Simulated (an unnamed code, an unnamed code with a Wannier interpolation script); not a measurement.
## From a coarse GW mesh to bands everywhere: CsHgF3 (Pm-3m)

G0W0 gives levels on a mesh alone; what do the bands of CsHgF3 (Pm-3m) look like between the points?

Main program and level: unnamed code; LDA, Wannier functions and G0W0, plane waves, PAW.

## 1. Starting point

It takes space group Pm-3m (No. 221, cubic). Conventional cell: a = 4.570 Å, b = 4.570 Å, c = 4.570 Å, α = 90.00°, β = 90.00°, γ = 90.00°. Cs has 12 F at 3.23 Å nearest. Nearest to Hg lie 6 F at 2.29 Å. Nearest to F lie 2 Hg at 2.29 Å and 4 Cs at 3.23 Å. Farther neighbours and most contacts between anions are not listed.

The cell and positions come from the Crystallography Open Database and are kept as given unless a step says otherwise. Spin-orbit coupling is left out unless a step names it. The default PAW set here is soft_2. Its files were made with PBE.

## 2. LDA bands

Levels along a band path, at the cheap level, show where the edges lie and whether the meshes to come will hold them.

This step: DFT, LDA, plane waves, PAW.

input.yaml reads:

```yaml
crystal:
  lattice:
    - [4.57, 0.0, 0.0]
    - [0.0, 4.57, 0.0]
    - [0.0, 0.0, 4.57]
  atoms:
    - { symbol: Cs, position: [0.0, 0.0, 0.0] }
    - { symbol: Hg, position: [0.5, 0.5, 0.5] }
    - { symbol: F, position: [0.0, 0.5, 0.5] }
    - { symbol: F, position: [0.5, 0.0, 0.5] }
    - { symbol: F, position: [0.5, 0.5, 0.0] }
kpoints:
  mp_grid: { grid: [4, 4, 4] }
  band_path:
    path:
      - [[0.0, 0.0, 0.0], [0.0, 0.5, 0.0], [0.5, 0.5, 0.0], [0.0, 0.0, 0.0], [0.5, 0.5, 0.5], [0.0, 0.5, 0.0]]
      - [[0.5, 0.5, 0.5], [0.5, 0.5, 0.0]]
    npoints: 10
hamiltonian:
  xc: lda
scf:
  occupations: { method: fermi_dirac, width: 0.02 }
  n_extra_bands: 50
output:
  eigenvalues: true
  fatbands: true
  write_density: true
  write_potential: true
  elf: true
  volumetric_format: npy
```

Run with:

```console
> dft run input.yaml --threads 4 --pin off --max-ram 18432MiB --backend cpu --events-out ev --progress --plain --runs-dir out
```

Numbers of over 12 decimals in the logs are rounded to 6 here.

The log of the run:

```text
scf.n_extra_bands = 50 over 25 filled bands (N_el = 50.0): the run solves 75 bands
Engine: dft, aarch64-unknown-linux-gnu
Pseudopotentials: kind: paw
Pseudopotential: Cs, paw, valence charge 9, recommended cutoff 420 eV (normal), Cs.paw
Pseudopotential: Hg, paw, valence charge 20, recommended cutoff 420 eV (normal), Hg.paw
Pseudopotential: F, paw, valence charge 7, recommended cutoff 420 eV (normal), F.paw
Functional definition: SPW92
  exchange = slater_x
  correlation = pw_c
Crystal: 5 atoms, lattice volume = 95.444 Å³
Basis set: ecut = 420 eV, 1863 PW (Γ)
Bands: 75, of which v1, the nominal top of the filled ones, is band 25 counted from 1 (24 counted from 0)
Symmetry: 48 space group operations
Space group: Pm-3m (ITA 221), of the structure as read, at distance tolerance 4.6e-5 Å
k-points: 10 of 64
Non-local potential: Cs, projectors of the file, l = 0: 3, l = 1: 2, l = 2: 2, l = 3: 2
Non-local potential: Hg, projectors of the file, l = 0: 3, l = 1: 2, l = 2: 2, l = 3: 1
Non-local potential: F, projectors of the file, l = 0: 2, l = 1: 2, l = 2: 1
PAW form: soft (Blöchl's): semilocal exchange-correlation on the pseudo side does not see the compensation charge
PAW frozen core: Cs, regenerated for the run's functional, and the local potential with it (the file was generated under x = pbe(κ = 0.804, μ = 0.219515), c = pbe(β = 0.066725))
PAW frozen core: Hg, regenerated for the run's functional, and the local potential with it (the file was generated under x = pbe(κ = 0.804, μ = 0.219515), c = pbe(β = 0.066725))
PAW frozen core: F, regenerated for the run's functional, and the local potential with it (the file was generated under x = pbe(κ = 0.804, μ = 0.219515), c = pbe(β = 0.066725))
PAW one-centre angular grid: Cs, 194 points (default); XC on 64 Gauss nodes
PAW one-centre angular grid: Hg, 590 points (default); XC on 64 Gauss nodes
PAW one-centre angular grid: F, 110 points (default); XC on 64 Gauss nodes
Initial density: superposition of atomic densities (neutral atoms: chi_scale 0, normalization atom), corrected by the library's trained network
Initial wavefunctions: pseudopotential atomic-orbital guess
Functional: x = slater, c = lda
SCF iter   1: F=—  HF=-21410.227956 eV  |F-HF|=—  |Δ(HF+E_count)|=         —  Δρ=1.75e-2  dr2=2.16e-1  ethr=1.77e-3  ⟨swp⟩=5.2  Hψ=3555  notcnv=0  defer=214
preconditioner: auto → Resta (q_TF=auto, 2.450 Å⁻¹)  ε∞=1.8  [insulator: Δε(μ)=0.218 eV  Ē_g=27.134 eV  σ=0.020 eV  W_gap=0.98  n_scr=26 (ndim 8)  ℏωp=24.6 eV  f_vac=0.067  D(μ)=0.04/eV (n_scr^D=0)  ε∞_Penn≈1.8]
SCF iter   2: F=—  HF=-21410.178952 eV  |F-HF|=—  |Δ(HF+E_count)|=   4.90e-2  Δρ=8.01e-3  dr2=2.98e-2  ethr=4.32e-4  ⟨swp⟩=2.0  Hψ=1003  notcnv=0  defer=420
SCF iter   3: F=—  HF=-21410.170618 eV  |F-HF|=—  |Δ(HF+E_count)|=   8.33e-3  Δρ=1.78e-3  dr2=1.74e-3  ethr=5.96e-5  ⟨swp⟩=2.2  Hψ=595  notcnv=0  defer=429
SCF iter   4: F=—  HF=-21410.170138 eV  |F-HF|=—  |Δ(HF+E_count)|=   4.80e-4  Δρ=4.17e-4  dr2=1.15e-4  ethr=3.48e-6  ⟨swp⟩=1.0  Hψ=320  notcnv=0  defer=429
SCF iter   5: F=—  HF=-21410.170120 eV  |F-HF|=—  |Δ(HF+E_count)|=   1.83e-5  Δρ=5.24e-5  dr2=1.79e-6  ethr=2.29e-7  ⟨swp⟩=2.5  Hψ=453  notcnv=0  defer=429
SCF iter   6: F=—  HF=-21410.170109 eV  |F-HF|=—  |Δ(HF+E_count)|=   1.06e-5  Δρ=6.71e-6  dr2=2.14e-8  ethr=2.00e-10  ⟨swp⟩=12.0  Hψ=4723  notcnv=0
SCF iter   7: F=-21410.170109 eV  HF=-21410.170109 eV  |F-HF|=4.47e-10  |Δ(HF+E_count)|=   6.08e-9  Δρ=1.03e-6  dr2=6.52e-10  ethr=4.27e-11  ⟨swp⟩=1.0  Hψ=1341  notcnv=0
SCF 1 converged in 7 iterations: F = -21410.170109 eV  dr2 = 6.52e-10
[...]
NSCF: frozen V_eff on 62 k-points
SCF converged after 7 iterations
Free energy (F): -21410.170109 eV
Harris-Foulkes:  -21410.170109 eV  (|F-HF|=4.47e-10)
Internal energy: -21410.170109 eV  (E = F + TS)
E sigma→0 (E₀):  -21410.170109 eV
Entropy (-TS):   -0.000001 eV (-0.000 meV/atom)
Fermi energy:    5.554805 eV
--- Per-component energies (eV) ---
  E_band       = -617.507487
  E_kinetic    = 1356.973330
  E_local      = -5766.650845  (includes V_loc(G=0)·N_el)
  E_nonlocal   = 344.513697
  E_hartree    = 2402.460815
  E_xc         = -623.125082
  E_vxc        = -688.132138  (∫ρ·V_xc dr)
  E_paw        = -15119.854316  (= ΣΔE_a)
  E_vpaw       = -669.140989  (= ΣTr[D̂ρ^β])
  E_aug_tail   = 0.006934  (compensation charges beyond the density's cutoff)
  E_ewald      = -4005.681046
  E_core_change = 1.186404  (= ΣΔE_core)
  E_smearing   = -0.000001  (= −TS)
  E_closure    = 0.000000  (closes the sum)
  Σ components = -21410.170109   (vs F -21410.170109, Δ=0.00e0)
--- Band table (eV; the first three rows and the last of 10) ---
  k-point 0: bands = [... 21 lower, 2.8751, 3.1536, 3.1536, 3.1536, 5.7519, 11.7226, 11.7226, 12.9250, ... 46 higher]
  k-point 1: bands = [... 21 lower, 2.9011, 3.0172, 3.2339, 3.2339, 6.9523, 11.9898, 12.0824, 13.4168, ... 46 higher]
  k-point 2: bands = [... 21 lower, 2.8353, 3.2665, 3.3970, 3.3970, 8.4176, 11.3878, 12.4867, 13.6807, ... 46 higher]
  k-point 9: bands = [... 21 lower, 3.6115, 3.6115, 5.3099, 5.3099, 10.7046, 11.2005, 11.2005, 11.2005, ... 46 higher]
```

Run time: 6.6 s. Hardware: 4 threads of Arm Neoverse V1, shared host; peak memory 0.54 GiB.

The column dr2 measures how far the density is from self-consistency, as an energy; F and HF (Harris–Foulkes) agree once it is small.

This step gave:

```
filled bands         : 25
gap                  : 0.4420 eV
valence top at       : R
conduction bottom at : Γ
least direct gap     : 2.598 eV
```

The gap is indirect, with the least direct gap 2.16 eV higher.

Valence density in the ac plane at fractional y = 0.500, with atoms of Hg and F within 0.2 Å of it. It is the smooth field of the valence electrons, not physical close to the nuclei.

Ten even steps from '_' (0 e/Å³) to '@' (15 e/Å³), each cell a mean:
```
__________..--++::__________
____________....____________
____________________________
____________________________
____________..::..__________
--..______::++**==..______::
##--______--%%@@**::____..++
++::______--##%%++..____..--
..________..----::________..
____________________________
____________________________
____________________________
____________::--..__________
__________..++##--__________
```
Columns run along a (4.6 Å), rows up along c (4.6 Å). Atoms in or near the plane, at fractional coordinates: Hg at (0.50, 0.50), F at (0.00, 0.50), F at (0.50, 0.00).

Electrostatic potential energy in the ac plane at fractional y = 0.500, with atoms of Hg and F within 0.2 Å of it. With pseudopotentials it is smooth inside the atoms' cores, unlike the true potential.

Ten even steps from '_' (-39 eV) to '@' (12 eV), each cell a mean:
```
@@@@@@@@@@**..__::%%@@@@@@@@
@@@@@@@@@@@@++==##@@@@@@@@@@
@@@@@@@@@@@@@@%%@@@@@@@@@@@@
@@@@@@@@@@%%##**##%%@@@@@@@@
##@@@@@@%%++::::--**%%@@@@%%
..==%%%%**..______--##@@##::
__..##%%++________::**%%==__
__::%%%%++..______::##@@++..
++##@@@@##--..__..++%%@@@@**
@@@@@@@@%%##++++**%%@@@@@@@@
@@@@@@@@@@@@%%%%%%@@@@@@@@@@
@@@@@@@@@@@@%%##%%@@@@@@@@@@
@@@@@@@@@@##::..==@@@@@@@@@@
@@@@@@@@@@++____..##@@@@@@@@
```
Columns run along a (4.6 Å; values clipped at the 3rd and 97th percentile), rows up along c (4.6 Å). Atoms in or near the plane, at fractional coordinates: Hg at (0.50, 0.50), F at (0.00, 0.50), F at (0.50, 0.00).

## 3. Wannier functions (Cs:5p F:2p Hg:6s Hg:5d) on 8×8×8

Localised functions give a small Hamiltonian that interpolates between mesh points at no cost.

This step: maximally localised Wannier functions, LDA, plane waves, PAW.

input.yaml, the sections that differ from step 2:

```yaml
kpoints:
  mp_grid: { grid: [4, 4, 4] }
scf:
  occupations: { method: fixed }
  n_extra_bands: 50
output:
  wannier:
    kmesh: [8, 8, 8]
    projections:
      - { species: Cs, l: p, shell: 5 }
      - { species: F, l: p, shell: 2 }
      - { species: Hg, l: s, shell: 6 }
      - { species: Hg, l: d, shell: 5 }
    minimise: true
    write_hr: true
    seedname: w
    conv_tol: 1.0e-07
    max_iter: 4000
    disentanglement:
      window: [-1.43, 13.66]
      frozen_window: [-1.43, 6.25]
      conv_tol: 1.0e-08
# crystal, hamiltonian: as in step 2
```

The log of the run:

```text
[...]
Crystal: 5 atoms, lattice volume = 95.444 Å³
Basis set: ecut = 420 eV, 1863 PW (Γ)
Bands: 75, of which v1, the nominal top of the filled ones, is band 25 counted from 1 (24 counted from 0)
Symmetry: 48 space group operations
[...]
k-points: 10 of 64
[...]
SCF iter   1: F=—  HF=-21410.228031 eV  |F-HF|=—  |Δ(HF+E_count)|=         —  Δρ=1.75e-2  dr2=2.15e-1  ethr=1.77e-3  ⟨swp⟩=4.7  Hψ=2539  notcnv=0  defer=472
[...]
SCF iter   7: F=-21410.170109 eV  HF=-21410.170109 eV  |F-HF|=4.29e-10  |Δ(HF+E_count)|=   4.79e-9  Δρ=1.04e-6  dr2=6.36e-10  ethr=4.49e-11  ⟨swp⟩=1.0  Hψ=1341  notcnv=0
SCF 1 converged in 7 iterations: F = -21410.170109 eV  dr2 = 6.36e-10
[...]
NSCF: frozen V_eff on 38 k-points
the Wannier pass solved 38 of the 512 points of its mesh, and has the states at the others by symmetry: states obtained by the crystal's operations at points that were solved too leave a residual of 4.90e-13 eV (read by the count's bands and the next), within 5.56e-6 eV
SCF converged after 7 iterations
Free energy (F): -21410.170109 eV
[...]
Internal energy: -21410.170109 eV  (E = F + TS)
E sigma→0 (E₀):  -21410.170109 eV
Fermi energy:    5.309900 eV
[...]
--- Band table (eV; the first three rows and the last of 10) ---
  k-point 0: bands = [... 21 lower, 2.8751, 3.1536, 3.1536, 3.1536, 5.7519, 11.7226, 11.7226, 12.9250, ... 46 higher]
  k-point 1: bands = [... 21 lower, 2.9011, 3.0172, 3.2339, 3.2339, 6.9523, 11.9898, 12.0824, 13.4168, ... 46 higher]
  k-point 2: bands = [... 21 lower, 2.8353, 3.2665, 3.3970, 3.3970, 8.4176, 11.3878, 12.4867, 13.6807, ... 46 higher]
  k-point 9: bands = [... 21 lower, 3.6115, 3.6115, 5.3099, 5.3099, 10.7046, 11.2005, 11.2005, 11.2005, ... 46 higher]
Wannier search: line search 1 of at most 4000: gauge-dependent spread (as the search counts it) 0.2602207 Å², largest recent change 2.0e-1 Å² and fall left 2.2e-5 Å² against conv_tol 1.0e-7 Å², 0 stops escaped
```

Run time: 15 s. Hardware: 4 threads; peak memory 1.6 GiB; 52 s of CPU time.

Numbers from this step:

```
gauge-invariant spread     : 15.90 Å²
diagonal spread            : 7.23e-27 Å²
off-diagonal spread        : 0.2599 Å²
total spread               : 16.16 Å²
least projectability       : 0.7333
localisation steps         : 19
disentanglement steps      : 45
r.m.s. interpolation error : 1.75e-4 eV
r.m.s. error near the gap  : 4.12e-4 eV
```

Near the gap the model misses directly solved bands by 0.4 meV r.m.s. and by 3 meV at most in the window tested. This tests the starting bands, not the corrections carried with them.

Wannier functions, by row:

```tsv
function	x (Å)	y (Å)	z (Å)	spread (Å²)	nearest atom	distance (Å)
1	0	0	0	1.396	Cs1	0
2	0	0	0	1.396	Cs1	0
3	0	0	0	1.396	Cs1	0
4	0	2.285	2.285	0.622	F3	0
5	0	2.285	2.285	0.685	F3	0
6	0	2.285	2.285	0.622	F3	0
7	2.285	0	2.285	0.622	F4	0
8	2.285	0	2.285	0.622	F4	0
9	2.285	0	2.285	0.685	F4	0
10	2.285	2.285	0	0.685	F5	0
11	2.285	2.285	0	0.622	F5	0
12	2.285	2.285	0	0.622	F5	0
13	2.285	2.285	2.285	2.473	Hg2	0
14	2.285	2.285	2.285	0.741	Hg2	0
15	2.285	2.285	2.285	0.74	Hg2	0
16	2.285	2.285	2.285	0.74	Hg2	0
17	2.285	2.285	2.285	0.741	Hg2	0
18	2.285	2.285	2.285	0.74	Hg2	0
```

Frozen up to 0.94 eV; above it the model need not follow the bands. Electronic bands along the path, in eV, zero at the valence-band top:

```tsv
point	band 22	band 23	band 24	band 25	band 26
Γ	-2.43	-2.16	-2.16	-2.16	0.44
halfway	-2.41	-2.29	-2.08	-2.08	1.68
X	-2.47	-2.04	-1.91	-1.91	3.11
halfway	-2.26	-1.99	-1.98	-0.79	3.49
M	-2.07	-2.06	-2.06	0.00	4.10
halfway	-2.24	-2.23	-2.13	-1.28	2.42
Γ	-2.43	-2.16	-2.16	-2.16	0.44
halfway	-2.05	-2.05	-1.30	-1.30	2.93
R	-1.70	-1.70	0.00	0.00	5.39
halfway	-2.05	-1.85	-1.34	-0.62	3.82
X	-2.47	-2.04	-1.91	-1.91	3.11
jump to R	-1.70	-1.70	0.00	0.00	5.39
halfway	-1.86	-1.86	-1.07	0.00	4.55
M	-2.07	-2.06	-2.06	0.00	4.10
```

The same for Kohn-Sham, solved directly:

```tsv
point	band 22	band 23	band 24	band 25	band 26
Γ	-2.43	-2.16	-2.16	-2.16	0.44
X	-2.47	-2.04	-1.91	-1.91	3.11
M	-2.07	-2.06	-2.06	0.00	4.10
Γ	-2.43	-2.16	-2.16	-2.16	0.44
R	-1.70	-1.70	0.00	0.00	5.39
X	-2.47	-2.04	-1.91	-1.91	3.11
R	-1.70	-1.70	0.00	0.00	5.39
M	-2.07	-2.06	-2.06	0.00	4.10
```

## 4. G0W0 at every point of the mesh: 4×4×4 mesh, 359 empty bands, screening to 140 eV

G0W0 replaces the xc potential by the self-energy, built once from these orbitals. Only a window of levels is corrected, while the sums run over the empty bands that the input names.

This step: G0W0 on LDA, plane waves, PAW.

input.yaml, the sections that differ from step 3:

```yaml
scf:
  occupations: { method: fixed }
gw:
  n_empty_bands: 359
  ecut_chi: 140.0
  qp_bands: [v17, c1]
  screening: { model: contour_deformation }
# crystal, kpoints, hamiltonian: as in step 3
# output: removed
```

The log of the run:

```text
[...]
Crystal: 5 atoms, lattice volume = 95.444 Å³
Basis set: ecut = 420 eV, 1863 PW (Γ)
Bands: 30, of which v1, the nominal top of the filled ones, is band 25 counted from 1 (24 counted from 0)
Symmetry: 48 space group operations
[...]
k-points: 10 of 64
[...]
SCF iter   1: F=—  HF=-21410.227603 eV  |F-HF|=—  |Δ(HF+E_count)|=         —  Δρ=1.74e-2  dr2=2.13e-1  ethr=1.77e-3  ⟨swp⟩=4.7  Hψ=1058  notcnv=0  defer=22
[...]
SCF iter   7: F=-21410.170109 eV  HF=-21410.170109 eV  |F-HF|=8.21e-9  |Δ(HF+E_count)|=   4.15e-8  Δρ=5.25e-6  dr2=2.36e-8  ethr=2.00e-10  ⟨swp⟩=8.6  Hψ=1117  notcnv=0
SCF 1 converged in 7 iterations: F = -21410.170109 eV  dr2 = 2.36e-8
[...]
G₀W₀ screening: q 1/10
[... further progress lines ...]
SCF converged after 7 iterations
Free energy (F): -21410.170109 eV
[...]
Internal energy: -21410.170109 eV  (E = F + TS)
E sigma→0 (E₀):  -21410.170109 eV
Fermi energy:    5.309929 eV
[...]
--- Band table (eV; the first three rows and the last of 10) ---
  k-point 0: bands = [... 21 lower, 2.8751, 3.1536, 3.1536, 3.1536, 5.7520, 11.7226, 11.7226, 12.9250, ... 1 higher]
  k-point 1: bands = [... 21 lower, 2.9011, 3.0173, 3.2339, 3.2339, 6.9524, 11.9898, 12.0824, 13.4167, ... 1 higher]
  k-point 2: bands = [... 21 lower, 2.8353, 3.2666, 3.3970, 3.3970, 8.4177, 11.3878, 12.4867, 13.6807, ... 1 higher]
  k-point 9: bands = [... 21 lower, 3.6115, 3.6115, 5.3099, 5.3099, 10.7046, 11.2005, 11.2005, 11.2005, ... 1 higher]
--- G₀W₀: contour deformation, 8 samples at zero and on the imaginary axis and 2 off it, 64 q-points, 359 empty bands' worth ---
  eigenvalues of the whole cell's RPA ε∞ on this k-mesh (on a slab, of 1 + 4πα/V) = 3.3263, 3.3263, 3.3263; static W/v taken at q = 0 is 0.300634
  bands read: the sum over 384 bands ends inside a degenerate multiplet in 3 slots, whose members it reads at an even weight; the widest, k=0: bands 384 to 386 (counted from 1) at 1/3 each
  `?` marks the rows in doubt; gw_qp.tsv's column doubts and the gw_qp event give each row's grounds
    ik  band        ε_KS         Σx   Σc(E_QP)       V_xc       Z   E_QP_lin       E_QP  E_QP is
     0     9     -0.6721   -21.8056     3.0252   -16.9564  0.7619    -2.4293    -2.4962  root
     0    10     -0.6721   -21.8056     3.0252   -16.9564  0.7619    -2.4293    -2.4962  root
     0    11     -0.6721   -21.8056     3.0252   -16.9564  0.7619    -2.4293    -2.4962  root
     0    12      0.9016   -34.3733     5.1891   -27.8652  0.7122    -0.5067    -0.4174  root
     0    13      0.9016   -34.3733     5.1891   -27.8652  0.7122    -0.5067    -0.4174  root
     0    14      0.9016   -34.3733     5.1891   -27.8652  0.7122    -0.5067    -0.4174  root
     0    15      1.4094   -35.9768     5.5464   -29.2209  0.6838     0.1161     0.1999  root
     0    16      1.4094   -35.9768     5.5464   -29.2209  0.6838     0.1161     0.1999  root
     0    17      1.5582   -28.1820     5.6098   -21.7781  0.6790     0.7387     0.7642  root
     0    18      1.5582   -28.1820     5.6098   -21.7781  0.6790     0.7387     0.7642  root
     0    19      1.5582   -28.1820     5.6098   -21.7781  0.6790     0.7387     0.7642  root
     0    20      2.8751   -30.6436     6.8135   -22.7201  0.6811     1.7039     1.7652  root
     0    21      2.8751   -30.6436     6.8135   -22.7201  0.6811     1.7039     1.7652  root
     0    22      2.8751   -30.6436     6.8135   -22.7201  0.6811     1.7039     1.7652  root
[...]
9    21      3.6115   -32.3174     5.9561   -25.1811  0.7152     2.3790     2.4312  root
     9    22      3.6115   -32.3174     5.9561   -25.1811  0.7152     2.3790     2.4312  root
     9    23      3.6115   -32.3174     5.9561   -25.1811  0.7152     2.3790     2.4312  root
     9    24      5.3099   -34.4053     4.6897   -28.8754  0.7385     4.4524     4.4698  root
     9    25      5.3099   -34.4053     4.6897   -28.8754  0.7385     4.4524     4.4698  root
     9    26     10.7046   -15.8267    -4.8362   -21.9297  0.6871    12.0981    11.9714  root ?
```

Elapsed: 4.2 min, on 4 threads; peak memory 1.2 GiB; 16 min of CPU time.

This step gave:

* bands summed: 384
* RPA ε∞ on this mesh (eigenvalues): 3.326, 3.326, 3.326
* plane waves in the screening matrix: 365
* q-points in the mesh: 64
* G0W0 gap on the mesh: 2.356 eV
* k of the valence top: 0, -0.5, -0.5
* k of the conduction bottom: 0, 0, 0
* starting gap on the mesh: 0.4421 eV
* Z at the valence top: 0.7389
* Z at the conduction bottom: 0.8134
* least direct G0W0 gap on the computed points: 4.749 eV

The gap on the mesh goes from 0.44 eV to 2.36 eV, a correction of +1.91 eV. Between the two edge states, bare exchange in place of the xc potential would open the gap by 10.32 eV, and correlation takes back 8.41 eV.

(Part 1 of 2 ends here.)

[Paths, hosts, dates, memory and timing lines, banners, echoed tables and standing remarks are left out of the program output.]

[Logs are printed without paths, hosts, clocks, repeated set-up lines and the standing remarks that a program may print on its own settings, such as how far it seeks lower states.]

[Runs of the session that timed out or met a known fault of the program may be left out.]

[Hosts, paths, dates, database ids (printed as entryN), source tags and the programs' standing remarks are cut or masked in the printed files.]
